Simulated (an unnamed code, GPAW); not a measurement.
# CrPbS3 (model structure): what the settings do to the optical spectrum, part 2 of 2

Aim: to see which settings the spectrum of CrPbS3 (model structure) depends on. The structure is a model built here, which may or may not match a known phase. It was built so: All O replaced by S in the Pm-3m structure of CrPbO3. The cell is first relaxed with the unnamed code.

GPAW 26.7.0; DFT, revPBE, plane-wave PAW (GPAW data sets), scalar-relativistic, RPA, optical limit.

So far. Step 3 (Ground state): There are states at the Fermi level within the smearing, so the occupations stay smeared and the carriers get a Drude term. Step 5 (Dielectric function, RPA): The most distinct maxima of the Im ε, E ∥ x lie at 0.49 and 2.51 eV, the highest at 0.492 eV. 

## 7. Carrier damping, 0.4 eV (continued)

The runs together. Im ε against photon energy; read off at these points:

```tsv
photon energy (eV)	base run	carrier damping, 0.4 eV
0.5	67.5	-
1.0	7.14	-
1.5	6.81	8.13
2.0	17.7	18.3
2.5	19.8	20.1
3.0	7.79	7.98
3.5	10.1	10.3
4.0	10.1	10.2
4.5	6.70	6.75
5.0	7.67	7.71
5.5	4.59	4.63
6.0	3.05	3.08
6.5	1.93	1.95
7.0	1.84	1.85
7.5	2.62	2.63
8.0	3.72	3.73
8.5	2.88	2.89
9.0	3.82	3.83
9.5	2.75	2.76
10.0	2.87	2.88
10.5	2.56	2.56
11.0	2.62	2.63
11.5	2.38	2.38
12.0	2.12	2.12
12.5	3.10	3.10
13.0	1.59	1.59
13.5	1.50	1.51
14.0	1.45	1.45
14.5	1.39	1.39
```

The most distinct maxima of the Im ε (base run) lie at 0.49 and 2.51 eV, the highest at 0.492 eV. 

## 8. Coarser mesh, 4×4×4

The spectrum is a sum over the zone, so the mesh is the first thing to converge.

This step: DFT, revPBE, plane-wave PAW (GPAW data sets), scalar-relativistic, bands at fixed density (GPAW 26.7.0).

nscf.py

```python
from ase.dft.bandgap import bandgap
from gpaw import GPAW, FermiDirac

calc = GPAW('gs.gpw').fixed_density(kpts={'size': (4, 4, 4), 'gamma': True}, nbands=60, convergence={'bands': 54},
                                    occupations=FermiDirac(0.05), txt='nscf.txt')
print('gap (eV)', bandgap(calc, output=None)[0])
print('direct gap (eV)', bandgap(calc, direct=True, output=None)[0])
print('top band over the Fermi level (eV)', min(calc.get_eigenvalues(kpt=k)[53] for k in range(len(calc.get_ibz_k_points()))) - calc.get_fermi_level())
calc.write('full.gpw', mode='all')
```

The run is started by

```console
OMP_NUM_THREADS=1 python nscf.py
```

Numbers of over 12 decimals in the logs are rounded to 6 here.

The program printed:

```text
Diagonalizing LCAO Hamiltonian
Converting LCAO to pw mode
convergence criteria:
- Maximum integral of absolute [eigenst]ate change: 4e-08 eV^2 / valence electron
maximum number of iterations: 150

SCF iterations
|iter     |      energy | eigst |  dens |  magmom |
|iter:   1||             | +3.30 |       |  +2.8205|
|iter:   2||             | +2.13 |       |  +2.8205|
|iter:   3||             | +1.41 |       |  +2.8205|
[...]
|iter:  27||             | -7.39 |       |  +2.8205|
|iter:  28||             | -7.37 |       |  +2.8205|
|iter:  29||             | -7.53c|       |  +2.8205|
SCF steps: 29
  __  _  _
 | _ |_)|_||  |
 |__||  | ||/\| - 26.7.0

Versions:
  Python: 3.12.14
  ASE:    3.29.0
  Numpy:  2.5.5
  Scipy:  1.18.1
  Libxc:  7.0.0

Input parameters:
  mode=PW(ecut=500.0),
  convergence={'bands': 54},
  gpts=array([25, 25, 25]),
  kpts=MonkhorstPack(size=(4, 4, 4), gamma=True),
  maxiter=150,
  nbands=60,
  occupations=Occupations(name='fermi-dirac', width=0.05, fixmagmom=False),
  parallel={},
  xc=XC(name='revPBE')

--- standard output ---
gap (eV) 0.0
direct gap (eV) 0.0
top band over the Fermi level (eV) 18.423381
```

## 9. Dielectric function on the coarser mesh, 4×4×4

This step: DFT, revPBE, plane-wave PAW (GPAW data sets), scalar-relativistic, RPA, optical limit (GPAW 26.7.0).

df.py

```python
from gpaw.response.df import DielectricFunction

df = DielectricFunction('full.gpw', frequencies={'type': 'nonlinear', 'domega0': 0.03, 'omega2': 8},
                        ecut=50,
                        eta=0.05,
                        nbands=54,
                        rate=0.1,
                        txt='df.txt')
for direction in ['x']:
    df.get_dielectric_function(xc='RPA', direction=direction, filename=f'df_{direction}.csv')
```

The run is started by

```console
OMP_NUM_THREADS=1 python df.py
```

The program printed:

```text
Using integrator: PointIntegrator
NonLinearFrequencyDescriptor(from 0.000 to 37.517 eV, 426 points)
Nonperiodic BCs:  [False False False]
Using integrator: PointIntegrator
NonLinearFrequencyDescriptor(from 0.000 to 37.517 eV, 426 points)
Nonperiodic BCs:  [False False False]
Using integrator: PointIntegrator

Calculating chi0 body with:
    Ground state adapter containing:
    Number of spins: 2
    Number of kpoints: 64
    Number of irreducible kpoints: 10
    Number of completely occupied states: 15
    Number of partially occupied states: 23

[...]
Integral kind: spectral function wings

Calculating drude chi0 with:
    Number of frequency points:426
    Plasma frequency decay rate: 0.1 eV

    Ground state adapter containing:
    Number of spins: 2
    Number of kpoints: 64
    Number of irreducible kpoints: 10
    Number of completely occupied states: 15
    Number of partially occupied states: 23

Symmetries of q_c:
    Direct symmetries (Uq -> q): 48
    Indirect symmetries (TUq -> q): 0
In total 48 allowed symmetries.

10 groups of equivalent kpoints. 84.375% reduction.

Integral kind: intraband
Plasma frequency:
[[0.8-0.j 0. +0.j 0. +0.j]
 [0. +0.j 0.8-0.j 0. +0.j]
 [0. +0.j 0. +0.j 0.8-0.j]]
```

The sum runs over mesh points 0.33 Å⁻¹ apart with no interpolation, so peaks are partly noise of the mesh, and the Drude plasma energy, a sum over the Fermi surface, isn't converged.

The Im ε has structure finer than the step of the table below, so its rows give means over 0.5 eV, whole bins alone (the curve runs from 0.305 to 15.0 eV). Peaks (eV: height): base run 0.49: 67.7, 2.51: 20.0; dielectric function on the coarser mesh, 4×4×4 0.46: 77.7, 1.56: 19.1, 2.13: 25.6.

The runs together. The Im ε by photon energy; means over each step:

```tsv
photon energy (eV)	base run	dielectric function on the coarser mesh, 4×4×4
1.0	8.63	6.78
1.5	5.61	11.6
2.0	15.0	18.4
2.5	14.9	15.1
3.0	9.81	10.3
3.5	9.39	12.3
4.0	9.23	7.98
4.5	7.10	6.83
5.0	7.09	6.33
5.5	4.69	4.04
6.0	3.16	3.90
6.5	2.21	2.47
7.0	2.24	2.54
7.5	2.69	1.88
8.0	3.15	2.98
8.5	2.84	2.91
9.0	3.15	4.59
9.5	2.66	2.28
10.0	2.79	2.13
10.5	2.51	2.73
11.0	2.51	3.00
11.5	2.36	2.25
12.0	2.20	2.08
12.5	3.10	3.11
13.0	1.85	2.10
13.5	1.54	1.14
14.0	1.40	1.51
14.5	1.39	1.44
```

## 10. Summary of results

**Reading.** The carriers' damping of 0.1 eV is typed, not computed; it shapes the response at the lowest energies. Spin-orbit coupling is left out although heavy atoms are present. The magnetic state comes from one start and need not be the lowest. In this version of GPAW the matrix elements of the optical limit are incomplete, which can lower ε − 1 by up to a tenth where first-row anions or d states rule, and shift it by more in d metals. GPAW's carrier term has the form −ωp²/(ω + i·rate)², which damps like twice the rate and fails at low energy, so the curves leave the lowest energies out. In the base run the sum runs over mesh points 0.17 Å⁻¹ apart with no interpolation, so peaks are partly noise of the mesh, and the Drude plasma energy, a sum over the Fermi surface, isn't converged.

[Machine, clock and banner lines and Python warnings are left out of the logs.]

[Logs are printed without paths, hosts, clocks, repeated set-up lines and the standing remarks that a program may print on its own settings, such as how far it seeks lower states.]

[Hosts, paths, dates, database ids (printed as entryN), source tags and the programs' standing remarks are cut or masked in the printed files.]
